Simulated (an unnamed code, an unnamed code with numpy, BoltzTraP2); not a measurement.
# Strain and the band edges of PbSe

Aim: how do the band edges of PbSe move and split under small strains? The cell was relaxed beforehand at this level; its volume lies 9.2 % under that of the starting entry.

Program: the unnamed code. Level of theory: DFT LDA, scalar-relativistic, plane waves, PAW. Results are calculated unless marked as measured.

Most raw output is cut from this account.

### Step 1. The starting structure

Symmetry: Cmcm, No. 63, orthorhombic system. Conventional cell: a = 4.197 Å, b = 11.653 Å, c = 4.369 Å, α = 90.00°, β = 90.00°, γ = 90.00°. Nearest to Pb lie 5 Se at 2.80 to 3.03 Å. Nearest to Se lie 5 Pb at 2.80 to 3.03 Å. Farther neighbours and most contacts between anions are not listed.

### Step 2. Tighter thresholds

The runs that follow take small differences, which need a base closer to rest than an ordinary relaxation gives.

input.yaml reads:

```yaml
crystal:
  lattice:
    - [2.0985589122, -5.8265026857, 0.0]
    - [2.0985589122, 5.8265026857, 0.0]
    - [0.0, 0.0, 4.3688956415]
  atoms:
    - { symbol: Pb, position: [0.626383593, 0.373616407, 0.75] }
    - { symbol: Pb, position: [0.373616407, 0.626383593, 0.25] }
    - { symbol: Se, position: [0.8665324634, 0.1334675366, 0.75] }
    - { symbol: Se, position: [0.1334675366, 0.8665324634, 0.25] }
kpoints:
  mp_grid: { grid: [8, 8, 6] }
hamiltonian:
  xc: lda
scf:
  occupations: { method: fixed }
output:
  forces: true
  stress: true
  eigenvalues: true
relax:
  adjacent_minimum: "off"
  f_tol: 0.001
  max_steps: 60
  cell: { stress_tol: 0.01 }
```

Launch:

```
> dft run input.yaml --threads 2 --pin off --max-ram 5120MiB --backend cpu --events-out ev --progress --plain --runs-dir out
```

Wall time 9.3 s (2 threads of AMD EPYC 9R45, shared host); peak memory 0.62 GiB.

Little changed from the start: no atom moved by 0.005 Å and no cell edge by 0.1 %.

Numbers from this step:

```
free energy                         : -33973.1434 eV
pressure                            : 5.03e-4 GPa
energy per atom                     : -8493.2858 eV
volume per atom                     : 26.70 Å³
VBM k                               : 0.125, 0.25, 0
CBM k                               : 0.375, 0.375, 0
gap on the ground-state mesh        : 0.8114 eV
direct gap on the ground-state mesh : 0.9518 eV
```

### Step 3. Curvature at the band edges

Central differences along 13 directions give the curvature at each extremum. Two step lengths are used, which the caption names.

input.yaml reads:

```yaml
crystal:
  lattice:
    - [2.0980527452, -5.8268473988, 0.0]
    - [2.0980527452, 5.8268473988, 0.0]
    - [0.0, 0.0, 4.3681579262]
  atoms:
    - { symbol: Pb, position: [0.6263483538, 0.3736516462, 0.75] }
    - { symbol: Pb, position: [0.3736516462, 0.6263483538, 0.25] }
    - { symbol: Se, position: [0.8665900195, 0.1334099805, 0.75] }
    - { symbol: Se, position: [0.1334099805, 0.8665900195, 0.25] }
kpoints:
  mp_grid: { grid: [8, 8, 6] }
hamiltonian:
  xc: lda
scf:
  occupations: { method: gaussian, width: 0.01 }
  n_extra_bands: 10
output:
  eigenvalues: true
  eigenstates:
    kpoints:
      - [0.209207136, 0.209207136, 0.0]
      - [0.21187846, 0.21187846, 0.0]
      - [0.201788163, 0.216626108, 0.0]
      - [0.209207136, 0.209207136, 0.005561711]
      - [0.205850041, 0.216342053, 0.0]
      - [0.216342053, 0.205850041, 0.0]
      - [0.211096047, 0.211096047, 0.003932724]
      - [0.211096047, 0.211096047, -0.003932724]
      [... 257 more points cut here ...]
checkpoint:
  read: start.run
  write: ck
  compress: false
  write_wavefunctions: false
  write_every: 100000
```

Wall time 7.7 s (2 threads); peak memory 0.81 GiB; 15 s of CPU time.

Numbers from this step:

- gap: 0.552 eV
- least direct gap at the extrema: 0.5536 eV

Principal masses from central differences at 0.008 and 0.03 1/Å; none where several bands meet, where no mass tensor could be fitted or where the gap at the point is too small for a parabola; further search points (duplicates, points on the flank of a listed extremum, points without a mass tensor) are left out. Band extrema:

```csv
band,point,k1,k2,k3,valleys in the zone,degeneracy,E - E_VBM (eV),direct gap there (eV),m1 (m_e),m2 (m_e),m3 (m_e),DOS mass of one valley (m_e),conductivity mass (m_e),non-parabolicity (1/eV)
conduction,Γ-SIGMA_0 0.74,0.2092,0.2092,0,2,1,0.552,0.5538,0.0756,0.0958,0.136,0.0994,0.0966,1.3
conduction,"(-0.61,0.39,0)",0.3891,0.3891,0,2,1,0.6745,1.561,0.0655,0.56,1.33,0.365,0.169,0.48
valence,Γ-SIGMA_0 0.73,0.2072,0.2072,0,2,1,0,0.5536,0.0786,0.114,0.719,0.186,0.131,2.1
valence,"(0.31,-0.31,0.39)",0.3146,-0.3146,0.393,4,1,-0.0479,0.9969,0.111,0.116,14,0.565,0.17,1.1
```

The refined gap is 0.552 eV, 259 meV under the value on the ground-state mesh, which misses an extremum. Spin–orbit coupling is left out, and with these heavy atoms it can move the edges and change the masses.

### Step 4. Strained cell: uniform, +0.5 %

Uniform scaling of the cell gives the volume potentials and the stiffness against it.

The cell differs from the one that the last finished run ended in (a 6.193 → 6.224 Å, b 6.193 → 6.224 Å, c 4.368 → 4.390 Å).

input.yaml reads:

```yaml
crystal:
  lattice:
    - [2.108543009, -5.8559816358, 0.0]
    - [2.108543009, 5.8559816358, 0.0]
    - [0.0, 0.0, 4.3899987158]
  atoms:
    - { symbol: Pb, position: [0.6263483538, 0.3736516462, 0.75] }
    - { symbol: Pb, position: [0.3736516462, 0.6263483538, 0.25] }
    - { symbol: Se, position: [0.8665900195, 0.1334099805, 0.75] }
    - { symbol: Se, position: [0.1334099805, 0.8665900195, 0.25] }
kpoints:
  mp_grid: { grid: [6, 6, 6] }
hamiltonian:
  xc: lda
scf:
  occupations: { method: gaussian, width: 0.01 }
  n_extra_bands: 7
output:
  forces: true
  stress: true
  eigenvalues: true
  eigenstates:
    kpoints:
      - [-0.209207136, -0.209207136, 0.0]
      - [0.5, 0.5, -0.385650916]
      - [-0.389082933, -0.389082933, 0.0]
      - [-0.207220567, -0.207220567, 0.0]
  write_potential: true
  volumetric_format: npy
relax:
  adjacent_minimum: "off"
  f_tol: 0.002
  max_steps: 30
```

Elapsed: 6.3 s, on 2 threads; peak memory 0.56 GiB; 12 s of CPU time.

Relaxation path:

```csv
step,energy less that of the first step (eV),largest force component (eV/Å)
1,0.0000,0.0602
2,-0.0004,0.0422
3,-0.0007,0.0001
4,-0.0007,0.0001
```

Forces are held to the 8 operations that the run works with; a distortion that breaks them can't arise in this run.

The atoms that moved most (Å):

```csv
atom,dx,dy,dz,length
Pb1,0.000,-0.010,0.000,0.010
Pb2,0.000,0.010,0.000,0.010
```

Final coordinates:

```xyz
4
Lattice="2.1085 -5.8560 0.0000 2.1085 5.8560 0.0000 0.0000 0.0000 4.3900" Properties=species:S:1:pos:R:3 pbc="T T T"
Pb    2.1085   -1.4900    3.2925
Pb    2.1085    1.4900    1.0975
Se    2.1085   -4.2909    3.2925
Se    2.1085    4.2909    1.0975
```

From the run's Fermi level; bands 1 to 30 are filled. Levels at the listed points:

```csv
k1,k2,k3,band 28 (eV),band 29 (eV),band 30 (eV),band 31 (eV),band 32 (eV),band 33 (eV)
-0.2092,-0.2092,0,-1.273,-1.248,-0.3164,0.2651,1.334,1.428
0.5,0.5,-0.3857,-1.306,-1.155,-0.3299,0.3288,0.9207,2.228
-0.3891,-0.3891,0,-1.954,-1.257,-1.173,0.4167,2.303,2.388
-0.2072,-0.2072,0,-1.266,-1.245,-0.3158,0.2681,1.363,1.458
```

The pressure is -0.71 GPa.

### Step 5. Strained cell: uniform, -0.5 %

The same strain reversed: the difference of the two runs gives the linear term.

The cell differs from the one that the last finished run ended in (a 6.224 → 6.162 Å, b 6.224 → 6.162 Å, c 4.390 → 4.346 Å).

input.yaml, as its differences from that of step 4:

```diff
@@ -2,5 +2,5 @@
   lattice:
-    - [2.108543009, -5.8559816358, 0.0]
-    - [2.108543009, 5.8559816358, 0.0]
-    - [0.0, 0.0, 4.3899987158]
+    - [2.0875624815, -5.7977131618, 0.0]
+    - [2.0875624815, 5.7977131618, 0.0]
+    - [0.0, 0.0, 4.3463171365]
   atoms:
```

Elapsed: 6 s, on 2 threads; peak memory 0.55 GiB.

The steps of the relaxation:

```csv
step,energy less that of the first step (eV),largest force component (eV/Å)
1,0.0000,0.0710
2,-0.0004,0.0543
3,-0.0009,0.0006
4,-0.0009,0.0006
```

The run keeps the 8 symmetry operations that it works with, so distortions that break them were not tested.

The atoms that moved most (Å):

```csv
atom,dx,dy,dz,length
Pb1,0.000,0.013,0.000,0.013
Pb2,0.000,-0.013,0.000,0.013
```

Final coordinates:

```xyz
4
Lattice="2.0876 -5.7977 0.0000 2.0876 5.7977 0.0000 0.0000 0.0000 4.3463" Properties=species:S:1:pos:R:3 pbc="T T T"
Pb    2.0876   -1.4523    3.2597
Pb    2.0876    1.4523    1.0866
Se    2.0876   -4.2511    3.2597
Se    2.0876    4.2511    1.0866
```

From the run's Fermi level; bands 1 to 30 are filled. Levels at the listed points:

```csv
k1,k2,k3,band 28 (eV),band 29 (eV),band 30 (eV),band 31 (eV),band 32 (eV),band 33 (eV)
-0.2092,-0.2092,0,-1.281,-1.276,-0.273,0.2591,1.333,1.38
0.5,0.5,-0.3857,-1.346,-1.159,-0.2977,0.3203,0.9389,2.253
-0.3891,-0.3891,0,-1.976,-1.287,-1.177,0.3448,2.303,2.436
-0.2072,-0.2072,0,-1.274,-1.274,-0.2692,0.2583,1.363,1.411
```

The pressure is 0.74 GPa.

First to last step the energy falls by 0.001 eV; the largest move, 0.013 Å, is that of Pb1 and 1 other atom alike.

### Step 6. Strained cell: along x, +0.5 %

A stretch along x gives the potentials and stresses for that axis.

input.yaml, as its differences from that of step 5:

```diff
@@ -2,5 +2,5 @@
   lattice:
-    - [2.0875624815, -5.7977131618, 0.0]
-    - [2.0875624815, 5.7977131618, 0.0]
-    - [0.0, 0.0, 4.3463171365]
+    - [2.108543009, -5.8268473988, 0.0]
+    - [2.108543009, 5.8268473988, 0.0]
+    - [0.0, 0.0, 4.3681579262]
   atoms:
```

Elapsed: 5 s, on 2 threads; peak memory 0.56 GiB; 9.6 s of CPU time.

Hardly anything moved in the relaxation; the energy changed by under 0.2 meV an atom.

From the run's Fermi level; bands 1 to 30 are filled. Levels at the listed points:

```csv
k1,k2,k3,band 28 (eV),band 29 (eV),band 30 (eV),band 31 (eV),band 32 (eV),band 33 (eV)
-0.2092,-0.2092,0,-1.261,-1.237,-0.2881,0.283,1.361,1.423
0.5,0.5,-0.3857,-1.327,-1.152,-0.3334,0.3177,0.9391,2.218
-0.3891,-0.3891,0,-1.942,-1.253,-1.18,0.4069,2.298,2.416
-0.2072,-0.2072,0,-1.254,-1.235,-0.2867,0.2847,1.39,1.453
```

### Step 7. Strained cell: along x, -0.5 %

The opposite sign, so that central differences cancel the even orders.

The cell differs from the one that the last finished run ended in (γ 140.2 → 140.6°; other edges change by under 0.2 %).

input.yaml, as its differences from that of step 6:

```diff
@@ -2,4 +2,4 @@
   lattice:
-    - [2.108543009, -5.8268473988, 0.0]
-    - [2.108543009, 5.8268473988, 0.0]
+    - [2.0875624815, -5.8268473988, 0.0]
+    - [2.0875624815, 5.8268473988, 0.0]
     - [0.0, 0.0, 4.3681579262]
```

Wall time 6 s (2 threads); peak memory 0.55 GiB.

Hardly anything moved in the relaxation; the energy changed by under 0.2 meV an atom.

From the run's Fermi level; bands 1 to 30 are filled. Levels at the listed points:

```csv
k1,k2,k3,band 28 (eV),band 29 (eV),band 30 (eV),band 31 (eV),band 32 (eV),band 33 (eV)
-0.2092,-0.2092,0,-1.292,-1.286,-0.2996,0.2388,1.306,1.386
0.5,0.5,-0.3857,-1.324,-1.162,-0.2911,0.3276,0.9179,2.265
-0.3891,-0.3891,0,-1.987,-1.292,-1.171,0.355,2.31,2.409
-0.2072,-0.2072,0,-1.285,-1.284,-0.2971,0.2397,1.336,1.417
```

### Step 8. Strained cell: along y, +0.5 %

A stretch along y gives the potentials and stresses for that axis.

The cell differs from the one that the last finished run ended in (a 6.190 → 6.220 Å, b 6.190 → 6.220 Å).

input.yaml, as its differences from that of step 7:

```diff
@@ -2,4 +2,4 @@
   lattice:
-    - [2.0875624815, -5.8268473988, 0.0]
-    - [2.0875624815, 5.8268473988, 0.0]
+    - [2.0980527452, -5.8559816358, 0.0]
+    - [2.0980527452, 5.8559816358, 0.0]
     - [0.0, 0.0, 4.3681579262]
```

The job ended after 6.1 s (2 threads; peak memory 0.56 GiB).

From the run's Fermi level; bands 1 to 30 are filled. Levels at the listed points:

```csv
k1,k2,k3,band 28 (eV),band 29 (eV),band 30 (eV),band 31 (eV),band 32 (eV),band 33 (eV)
-0.2092,-0.2092,0,-1.28,-1.262,-0.2949,0.2678,1.346,1.437
0.5,0.5,-0.3857,-1.313,-1.157,-0.2995,0.3311,0.9193,2.244
-0.3891,-0.3891,0,-1.99,-1.275,-1.168,0.368,2.334,2.426
-0.2072,-0.2072,0,-1.273,-1.26,-0.2929,0.2692,1.376,1.468
```

### Step 9. Strained cell: along y, -0.5 %

The cell differs from the one that the last finished run ended in (a 6.220 → 6.166 Å, b 6.220 → 6.166 Å, γ 140.6 → 140.2°).

input.yaml, as its differences from that of step 8:

```diff
@@ -2,4 +2,4 @@
   lattice:
-    - [2.0980527452, -5.8559816358, 0.0]
-    - [2.0980527452, 5.8559816358, 0.0]
+    - [2.0980527452, -5.7977131618, 0.0]
+    - [2.0980527452, 5.7977131618, 0.0]
     - [0.0, 0.0, 4.3681579262]
```

Wall time 6 s (2 threads); peak memory 0.55 GiB; 12 s of CPU time.

From the run's Fermi level; bands 1 to 30 are filled. Levels at the listed points:

```csv
k1,k2,k3,band 28 (eV),band 29 (eV),band 30 (eV),band 31 (eV),band 32 (eV),band 33 (eV)
-0.2092,-0.2092,0,-1.273,-1.261,-0.2928,0.2554,1.321,1.371
0.5,0.5,-0.3857,-1.339,-1.155,-0.3263,0.3153,0.9402,2.238
-0.3891,-0.3891,0,-1.939,-1.268,-1.182,0.3948,2.272,2.397
-0.2072,-0.2072,0,-1.266,-1.258,-0.2908,0.2564,1.35,1.402
```

### Step 10. Strained cell: along z, +0.5 %

A stretch along z gives the potentials and stresses for that axis.

The cell differs from the one that the last finished run ended in (a 6.166 → 6.193 Å, b 6.166 → 6.193 Å, c 4.368 → 4.390 Å).

input.yaml, as its differences from that of step 9:

```diff
@@ -2,5 +2,5 @@
   lattice:
-    - [2.0980527452, -5.7977131618, 0.0]
-    - [2.0980527452, 5.7977131618, 0.0]
-    - [0.0, 0.0, 4.3681579262]
+    - [2.0980527452, -5.8268473988, 0.0]
+    - [2.0980527452, 5.8268473988, 0.0]
+    - [0.0, 0.0, 4.3899987158]
   atoms:
```

Run time: 5.1 s. Hardware: 2 threads; peak memory 0.56 GiB.

From the run's Fermi level; bands 1 to 30 are filled. Levels at the listed points:

```csv
k1,k2,k3,band 28 (eV),band 29 (eV),band 30 (eV),band 31 (eV),band 32 (eV),band 33 (eV)
-0.2092,-0.2092,0,-1.283,-1.27,-0.3204,0.237,1.296,1.378
0.5,0.5,-0.3857,-1.316,-1.158,-0.3212,0.3245,0.9208,2.25
-0.3891,-0.3891,0,-1.949,-1.274,-1.174,0.4039,2.279,2.371
-0.2072,-0.2072,0,-1.276,-1.268,-0.3194,0.2396,1.325,1.408
```

### Step 11. Strained cell: along z, -0.5 %

The cell differs from the one that the last finished run ended in (c 4.390 → 4.346 Å).

input.yaml, as its differences from that of step 10:

```diff
@@ -4,3 +4,3 @@
     - [2.0980527452, 5.8268473988, 0.0]
-    - [0.0, 0.0, 4.3899987158]
+    - [0.0, 0.0, 4.3463171365]
   atoms:
```

Elapsed: 5 s, on 2 threads; peak memory 0.55 GiB.

From the run's Fermi level; bands 1 to 30 are filled. Levels at the listed points:

```csv
k1,k2,k3,band 28 (eV),band 29 (eV),band 30 (eV),band 31 (eV),band 32 (eV),band 33 (eV)
-0.2092,-0.2092,0,-1.27,-1.252,-0.2668,0.2865,1.373,1.432
0.5,0.5,-0.3857,-1.335,-1.156,-0.3039,0.3215,0.9374,2.233
-0.3891,-0.3891,0,-1.979,-1.27,-1.176,0.358,2.33,2.455
-0.2072,-0.2072,0,-1.262,-1.25,-0.2638,0.2865,1.403,1.463
```

### Step 12. Deformation potentials

Levels of different cells share no zero. Differences between bands need none; single edges are taken against the potential at the nuclei and a deep semicore band.

This step: DFT LDA, scalar-relativistic, plane waves, PAW (unnamed code with numpy post-processing).

This step gave:

| Item | Value |
| --- | --- |
| modulus for uniform scaling (Voigt) | 48.3 GPa |
| conduction volume potential | -1.381 eV, from the deepest semicore band |
| valence volume potential | -3.134 eV, from the deepest semicore band |
| longitudinal constants | 94.6, 70.7, 92.1 GPa, along x, y and z of the run's Cartesian frame, ions relaxed |
| effective acoustic potentials | 3.05, 3.66 eV, electrons and holes, as the scattering model takes them: the volume part, with a shear part where a uniaxial potential or b and d were obtained; below cubic symmetry the r.m.s. over the strain directions that were run, each counted once |
| bulk modulus | 43.6 GPa |
| volume deformation potential of the gap | 1.754 eV, dE_gap/dlnV |
| pressure coefficient of the gap | -43.7 meV/GPa |

Central differences at +-0.005; hydro per unit volume strain; mean over a degenerate set; potential at the nuclei: smooth potential under a Gaussian of 0.2 Å, mean over atoms; neither reference gives absolute potentials. Deformation, by row:

```csv
strain,band,point,kx (Å⁻¹),ky (Å⁻¹),kz (Å⁻¹),"dE/d(strain), from the electrostatic potential at the nuclei (eV)",the same from the deepest semicore band (eV),lowest branch less the mean (eV),highest branch less the mean (eV)
hydro,conduction,Γ-SIGMA_0 0.74,-0.627,0,0,-0.655,-1.381,-,-
hydro,conduction,"(-0.5,0.5,0.39)",0,0.539,-0.555,-0.57,-1.296,-,-
hydro,conduction,"(-0.61,0.39,0)",0.332,0.539,0,1.539,0.813,-,-
hydro,valence,Γ-SIGMA_0 0.73,-0.621,0,0,-2.409,-3.134,-,-
xx,conduction,Γ-SIGMA_0 0.74,-0.627,0,0,2.102,1.331,-,-
xx,conduction,"(-0.5,0.5,0.39)",0,0.539,-0.555,-3.304,-4.075,-,-
xx,conduction,"(-0.61,0.39,0)",0.332,0.539,0,2.87,2.099,-,-
xx,valence,Γ-SIGMA_0 0.73,-0.621,0,0,-1.278,-2.049,-,-
yy,conduction,Γ-SIGMA_0 0.74,-0.627,0,0,0.008,-0.337,-,-
yy,conduction,"(-0.5,0.5,0.39)",0,0.539,-0.555,0.343,-0.002,-,-
yy,conduction,"(-0.61,0.39,0)",0.332,0.539,0,-3.919,-4.264,-,-
yy,valence,Γ-SIGMA_0 0.73,-0.621,0,0,-1.438,-1.783,-,-
zz,conduction,Γ-SIGMA_0 0.74,-0.627,0,0,-4.039,-5.108,-,-
zz,conduction,"(-0.5,0.5,0.39)",0,0.539,-0.555,1.217,0.148,-,-
zz,conduction,"(-0.61,0.39,0)",0.332,0.539,0,5.503,4.434,-,-
zz,valence,Γ-SIGMA_0 0.73,-0.621,0,0,-4.649,-5.718,-,-
```

One per cent more volume, by uniform scaling, moves the gap of 0.55 eV by +18 meV.

### Step 13. Summary of results

* modulus for uniform scaling (Voigt): 48.3 GPa
* conduction volume potential: -1.381 eV, from the deepest semicore band
* valence volume potential: -3.134 eV, from the deepest semicore band
* longitudinal constants: 94.6, 70.7, 92.1 GPa, along x, y and z of the run's Cartesian frame, ions relaxed
* effective acoustic potentials: 3.05, 3.66 eV, electrons and holes, as the scattering model takes them: the volume part, with a shear part where a uniaxial potential or b and d were obtained; below cubic symmetry the r.m.s. over the strain directions that were run, each counted once
* bulk modulus: 43.6 GPa
* volume deformation potential of the gap: 1.754 eV, dE_gap/dlnV
* pressure coefficient of the gap: -43.7 meV/GPa

**Reading.** The gap changes by 1.75 eV per unit of uniform volume strain, and by -44 meV per GPa of hydrostatic pressure. Uniform shrinking of the cell narrows the gap. Differences between bands need no reference. Shifts of a single edge depend on the reference, and neither one used here is absolute. Spin–orbit coupling is left out, which can shift and split bands of the heavier elements. Principal masses come from a fit over all directions and scatter against single directions by up to about 15 % where the bands are not parabolic. Below cubic symmetry pressure strains the axes unequally, so the pressure coefficient is built from the potentials along the axes and differs from −a/B.

[Launcher and loader lines and one remark on files are left out of these logs.]

[Logs are printed without paths, hosts, clocks, repeated set-up lines and the standing remarks that a program may print on its own settings, such as how far it seeks lower states.]

[Hosts, paths, dates, database ids (printed as entryN), source tags and the programs' standing remarks are cut or masked in the printed files.]
